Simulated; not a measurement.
# V_Li (0) in a 384-atom cell of Li2Se (Fm-3m), part 2 of 2

How does the lattice of Li2Se (Fm-3m) respond to V_Li at charge 0, and which states lie at the filling edge? The model is a cell of 384 host atoms with 1 Li taken out.

Plane-wave PAW DFT, PBE; relaxation and single points of a defect supercell.

So far. Step 2 (The atoms on their starting sites, PBE): The largest moments in the atoms' spheres: Se189 0.07, Se276 0.07, Se373 0.07, Se368 0.07, Se94 0.01, Se275 0.01 μB.

## (4) Single point

Level of this step: plane-wave PAW DFT, PBE; single point of a supercell.

The energy is taken again at one point at (¼, ¼, ¼), on the same structure. This run also reports how far each state near the gap is spread, and the spin density at the nuclei.

The sampling is now one point at (¼, ¼, ¼).

q0_M1.quarter/input.yaml

```yaml
crystal:
  checkpoint: "../q0_M1.relax_smeared.run"
  host: checkpoint
basis:
  ecutwfc: 420
  xc_grid: 2
hamiltonian:
  xc: pbe
kpoints:
  mp_grid: { grid: [1, 1, 1], shift: [0.25, 0.25, 0.25] }
magnetization:
  spin_polarized: true
  initial_magnetization: 1
  spin_locking: { lock_magnetization: hard }
scf:
  occupations: { method: fermi_dirac, width: 0.01 }
  max_iter: 80
output:
  forces: true
  charged_corrections:
    epsilon: 4.4
    static_epsilon: 8.24
    defect_position: [0.5, 0.5, 0.625]
  eigenvalues: true
  eigenstates: { localisation: true }
  efg: {}
checkpoint:
  read: "../q0_M1.relax_smeared.run"
  write: "../q0_M1.quarter.run"
  compress: false
  write_wavefunctions: false
  write_every: 100000
```

On the command line:

```sh
> dft run input.yaml --threads 32 --pin off --max-ram 84787MiB --backend cuda --events-out ev --progress --plain --runs-dir out --max-vram 78GiB
```

Numbers of over 12 decimals in the logs are rounded to 6 here.

The log of the run:

```text
[...]
crystal.checkpoint: the structure is that of <dir>, a `relax` run, at its step 4: its result, under pbe at a charge of 0 e; 383 atoms read, 0 with a starting moment; crystal.structure_sha256 for this input is
[...]
GPU FFT provider: cuFFT
GPU libraries: cuBLAS 13.8.1, cuFFT 12.4.0, cuSOLVER 12.3.2
[...]
Crystal: 383 atoms, lattice volume = 6933.177 Å³
Basis set: ecut = 420 eV, 135641 PW (Γ), exchange–correlation on 288×288×288 points (8 copies of the dense FFT grid, shifted against one another)
Bands: 1790, of which v1, the nominal top of the filled ones, is band 1407 counted from 1 (1406 counted from 0)
Symmetry: 1 space group operations
[...]
k-points: 1
[...]
Starting moments: Σ|m| = 1 μB on 383 of 383 sites; this step starts from the density that it was given
[...]
SCF converged after 7 iterations
[...]
Magnetization: 1.0000 μB (1407.0000 up, 1406.0000 down)
Absolute magnetization: 1.0448 μB (∫|ρ↑−ρ↓|, with the PAW one-centre terms)
[...]
Per-site moments (μB) at R_I (Å): [(0.000168554, 1.071720), (7.459499733203607e-5, 1.071356), (0.000153274, 1.067299), [... 6 left out ...]
Free energy (F): -752722.321914 eV
[...]
Internal energy: -752722.302475 eV  (E = F + TS)
E sigma→0 (E₀):  -752722.312194 eV
Entropy (-TS):   -0.019439 eV (-0.051 meV/atom)
Fermi energy:    3.353795 (↑ 5.072659, ↓ 3.353795) eV
[...]
--- Forces (eV/Å), atoms counted from 1 ---
  atom   1  Li    -0.00576114    -0.00599666     0.00046501
  atom   2  Li     0.00030505    -0.00144351     0.00125986
  [... 4 atoms left out ...]
  [... 377 more lines of this table ...]
  max |Σ_I F_I| component: 6.86e-6 eV/Å
--- PAW observables at the nuclei: V_zz in 10²¹ V/m², potentials from the cell's mean, atoms counted from 1 ---
  [...]
--- Band table (eV) ---
[...]
```

Elapsed: 69 s, on 1 × NVIDIA GB200 with 32 threads of Arm Neoverse V2, shared host; peak memory 11 GiB; 20 min of CPU time.

Under PBE at one point at (¼, ¼, ¼) the largest force component on this structure is 0.02 eV/Å.

From eigenstates.tsv, first k-point; energies on the run's zero. The participation number counts the atoms that a state is spread over, of 383; bands count from 0.

```
spin  band  energy (eV)  occupation  participation  largest share on  share
down  1401        3.285        1.00          164.0             Se132   0.01
down  1402        3.286        1.00          176.1             Se235   0.01
down  1403        3.287        1.00          154.4             Se285   0.01
down  1404        3.345        0.70           67.3             Se368   0.07
down  1405        3.347        0.67           69.5             Se373   0.06
down  1406        3.348        0.64           67.8             Se276   0.07
down  1407        6.823        0.00          307.0             Li122   0.01
down  1408        6.824        0.00          289.2             Li193   0.01
down  1409        6.824        0.00          290.4              Li97   0.01
down  1410        6.826        0.00          299.7             Li128   0.01
down  1411        6.827        0.00          289.9             Li161   0.01
  up  1401        3.282        1.00          164.4             Se132   0.01
  up  1402        3.282        1.00          174.0             Se333   0.01
  up  1403        3.283        1.00          153.1             Se285   0.01
  up  1404        3.330        1.00           81.1             Se368   0.06
  up  1405        3.331        1.00           83.5             Se373   0.05
  up  1406        3.331        1.00           81.5             Se276   0.06
  up  1407        6.822        0.00          307.1             Li122   0.01
  up  1408        6.823        0.00          290.0             Li193   0.01
  up  1409        6.824        0.00          291.4              Li97   0.01
  up  1410        6.826        0.00          299.7             Li128   0.01
  up  1411        6.826        0.00          287.8             Li161   0.01
```

The largest moments in the atoms' spheres: Se276 0.03, Se189 0.03, Se373 0.03, Se368 0.03, Se190 0.01, Se370 0.01 μB.

Contact couplings A = (2/3) μ0 ge μB gN μN ρs / (2S h), for each element's most abundant magnetic isotope:

```
 atom  isotope  distance from the centre (Å)  contact spin density (e/Å³)  A (MHz)
Se276     77Se                          2.71                      -0.0195     -2.5
Se373     77Se                          2.71                      -0.0194     -2.5
Se189     77Se                          2.71                      -0.0194     -2.5
Se368     77Se                          2.72                      -0.0193     -2.4
Se370     77Se                          4.97                     -0.00610     -0.8
Se190     77Se                          4.96                     -0.00608     -0.8
Se374     77Se                          4.97                     -0.00604     -0.8
 Se91     77Se                          4.97                     -0.00599     -0.8
 Se47     77Se                          4.96                     -0.00589     -0.7
 Se96     77Se                          4.97                     -0.00588     -0.7
```

## (5) Summary of results

* charge: 0
* total moment: 1.00 μB, locked in the input
* energy gained in the first finished relaxation of this state as set up: 1.76 eV, from the randomly displaced start
* largest displacement from the ideal sites: 0.18 Å
* atoms nearest to the centre: Se 2.71, Se 2.71, Se 2.71, Se 2.72, Li 2.82, Li 2.82, Li 2.83, Li 2.83, Li 2.83, Li 2.84 Å
* largest moment in an atom's sphere (PBE, zone centre alone, ideal sites): 0.07 μB on Se189, 2.6 Å from the centre; 3 others come within a tenth of that
* states at the filling edge: filled in part
* largest moment in an atom's sphere: 0.03 μB on Se276, 2.7 Å from the centre; 3 others come within a tenth of that

What this shows: At charge 0 the cell relaxes by 1.76 eV from its start (a figure that depends in part on that start) in its first finished relaxation; after the last one (PBE) atoms stand up to 0.18 Å from the ideal sites. place-levels (PBE) holds charge 0 at 1 μB, and puts (0/−1) at 0.13 eV above the valence top, with a gap of 2.98 eV. Counted from the ideal sites, the relaxation gains 0.20 eV. Under PBE, the energy fell by 1.755 eV from the randomly displaced start; against the sites as typed, Li260 ends farthest off, by 0.18 Å. Under PBE at one point at (¼, ¼, ¼), some levels at the filling edge are filled in part, under a smearing of 0.01 eV. Fixed occupations did not converge here, and a width of 0.01 eV did. Limits: one k-point off the zone centre stands for the whole zone; PBE makes the gap too small and tends to spread out bound carriers.

[Logs are printed without paths, hosts, clocks, repeated set-up lines and the standing remarks that a program may print on its own settings, such as how far it seeks lower states.]

[Hosts, paths, dates, database ids (printed as entryN), source tags and the programs' standing remarks are cut or masked in the printed files.]

[A defect's name tells the site on which it was built; relaxed atoms can leave that site.]

[For some hosts the program warned that the k-mesh of the response run may be too coarse for force constants and the static dielectric constant; such warnings are not shown here.]
